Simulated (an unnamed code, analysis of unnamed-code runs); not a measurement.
# Migration in CaC2 (C2/m): Li_i hop between interstitial places, charge 0, part 2 of 4

How high is the barrier when Li changes place in CaC2 (C2/m)? The case: Li_i hop between interstitial places, charge 0, in a cell of 36 host atoms with 1 Li put in.

unnamed code; plane-wave PAW DFT, r2SCAN; nudged elastic band between two relaxed defect structures.

So far: The structure; Relaxation of the start point, charge 0.

### 3. Relaxation of the end point, charge 0

Level of this step: plane-wave PAW DFT, r2SCAN; relaxation of all atoms of a defect supercell (unnamed code).

The end point is relaxed in the same cell and settings, so that the two energies compare.

Input file q0_M1.end/input.yaml:

```yaml
crystal:
  lattice:
    - [0.0, -11.47202954, 0.0]
    - [-7.16182549, 3.82400985, 0.00052577]
    - [2.16598813, 0.0, -7.07814921]
  atoms:
    - { symbol: Ca, position: [0.06770079, 0.20310236, 0.24657395] }
    - { symbol: Ca, position: [0.26563255, 0.29689764, 0.75342605] }
    - { symbol: C, position: [0.30694208, 0.42082625, 0.43576593] }
[... 9 atom lines left out ...]
    - { symbol: Ca, position: [0.40103412, 0.20310236, 0.24657395] }
[... 1 atom line left out ...]
    - { symbol: C, position: [0.64027542, 0.42082625, 0.43576593] }
    - { symbol: C, position: [0.35972458, 0.07917375, 0.56423407] }
[... 1 atom line left out ...]
    - { symbol: C, position: [0.4839892, 0.45196759, 0.05822773] }
[... 1 atom line left out ...]
    - { symbol: Ca, position: [0.59896588, 0.79689764, 0.75342605] }
    - { symbol: C, position: [0.64027542, 0.92082625, 0.43576593] }
    - { symbol: C, position: [0.35972458, 0.57917375, 0.56423407] }
    - { symbol: C, position: [0.5160108, 0.54803241, 0.94177227] }
[... 7 atom lines left out ...]
    - { symbol: Ca, position: [0.73436745, 0.70310236, 0.24657395] }
[... 2 atom lines left out ...]
    - { symbol: C, position: [0.69305792, 0.57917375, 0.56423407] }
[... 2 atom lines left out ...]
    - { symbol: Li, position: [0.528, 0.5839, 0.385] }
basis:
  ecutwfc: 500
  xc_grid: 2
hamiltonian:
  xc: r2scan
kpoints:
  mp_grid: { grid: [1, 1, 1] }
magnetization:
  spin_polarized: true
  initial_magnetization: 1
  spin_locking: { lock_magnetization: hard }
scf:
  occupations: { method: fixed }
  max_iter: 60
output:
  forces: true
relax:
  f_tol: 0.02
  max_steps: 70
  random_displacement: { amplitude: 0.03, seed: 5117 }
```

Run with:

```sh
$ dft run input.yaml --threads 4 --pin off --max-ram 7536MiB --backend cpu --events-out ev --progress --plain --runs-dir out
```

Numbers of over 12 decimals in the logs are rounded to 6 here.

Log:

```text
[...]
Crystal: 37 atoms, lattice volume = 581.532 Å³
Basis set: ecut = 500 eV, 14771 PW (Γ), exchange–correlation on 180×120×108 points (8 copies of the dense FFT grid, shifted against one another)
Bands: 147, of which v1, the nominal top of the filled ones, is band 110 counted from 1 (109 counted from 0)
Symmetry: 1 space group operations
k-points: 1
[...]
Starting moments: Σ|m| = 1 μB on 37 of 37 sites
[...]
SCF iter   1: F=—  HF=-28116.948196 eV  |F-HF|=—  |Δ(HF+E_count)|=         —  Δρ=4.21e-2 (↑4.10e-2 ↓4.21e-2)  dr2=3.68e1  dr2_τ=1.79e0  dr2_m=2.19e-2  M=1.000 μB ∫|m|=1.017 μB  β_m=1.20  ethr=3.10e-3  ⟨swp⟩=5.0  Hψ=998  notcnv=0  defer=66
[...]
- { symbol: C, position: [0.306519, 0.917309, 0.430818] }
    - { symbol: C, position: [0.019747, 0.580923, 0.557635] }
    - { symbol: C, position: [0.181218, 0.549956, 0.933006] }
    - { symbol: C, position: [0.149252, 0.947027, 0.046488] }
    - { symbol: Ca, position: [0.398204, 0.180103, 0.228673] }
    - { symbol: Ca, position: [0.590400, 0.297880, 0.762533] }
[...]
- { symbol: Ca, position: [0.398260, 0.710699, 0.227788] }
    - { symbol: Ca, position: [0.595006, 0.808225, 0.790077] }
[...]
- { symbol: Ca, position: [0.733550, 0.205220, 0.255848] }
    - { symbol: Ca, position: [0.926556, 0.294067, 0.745892] }
[...]
- { symbol: Ca, position: [0.751753, 0.711963, 0.237978] }
    - { symbol: Ca, position: [0.929975, 0.800056, 0.752833] }
    - { symbol: C, position: [0.982915, 0.922569, 0.433977] }
    - { symbol: C, position: [0.686545, 0.586007, 0.572367] }
    - { symbol: C, position: [0.847614, 0.548707, 0.942807] }
    - { symbol: C, position: [0.819842, 0.961391, 0.060695] }
    - { symbol: Li, position: [0.528641, 0.578939, 0.406021] }
[key lines of the parts left out:]
SCF converged after 2 iterations
Magnetization: 1.0000 μB (110.0000 up, 109.0000 down)
Free energy (F): -28109.950763 eV
Fermi energy:    7.310573 (↑ 7.310573, ↓ 4.131307) eV
```

Wall time 98 s (4 threads of Arm Neoverse V1, shared host); peak memory 1.2 GiB; 6.4 min of CPU time.

Relaxation path:

| step | energy less that of the first step (eV) | largest force component (eV/Å) |
| --- | --- | --- |
| 1 | 0.0000 | 3.1152 |
| 2 | -1.0370 | 0.8356 |
| 3 | -1.1771 | 0.4473 |
| 4 | -1.2712 | 0.2860 |
| 5 | -1.2918 | 0.1674 |
| 6 | -1.2831 | 0.4676 |
| 7 | -1.2974 | 0.0285 |
| 8 | -1.2984 | 0.0266 |
| 9 | -1.2986 | 0.0110 |

Relaxation step 6 was tried and not accepted.

The atoms that moved most (Å, from the sites as typed, ahead of the random displacement, the mean shift of all atoms taken out):

```
atom      dx      dy      dz  length
 C21   0.260  -0.058  -0.130   0.296
Ca20   0.002   0.084  -0.264   0.277
 C18  -0.040  -0.120  -0.199   0.236
Ca31  -0.078  -0.170   0.057   0.196
Ca13   0.130  -0.060   0.122   0.188
Li37   0.085  -0.031  -0.153   0.178
Ca19  -0.091   0.056   0.129   0.168
 C23   0.049   0.101  -0.114   0.160
```

Neighbours of Li37 at the end:

```csv
atom,distance (Å)
C21,2.155
C34,2.160
C3,2.187
C22,2.224
C15,2.232
C18,2.271
Ca31,2.712
Ca19,2.713
```

Numbers from this step:

```yaml
free_energy: -28109.9508 eV
total_moment: 1 μB
integral_of_the_absolute_spin_density: 1.122 μB
spin_contamination: 0.002073
largest_move_from_the_ideal_geometry_of_this_structure_a_common_shift_of_the_far_atoms_taken_out: 0.3222 Å
```

The relaxation gained 1.299 eV and ended with a largest force component of 0.011 eV/Å. The end lies within 1 meV of the start.

(Part 2 of 4 ends here.)

[Logs are printed without paths, hosts, clocks, repeated set-up lines and the standing remarks that a program may print on its own settings, such as how far it seeks lower states.]

[Hosts, paths, dates, database ids (printed as entryN), source tags and the programs' standing remarks are cut or masked in the printed files.]
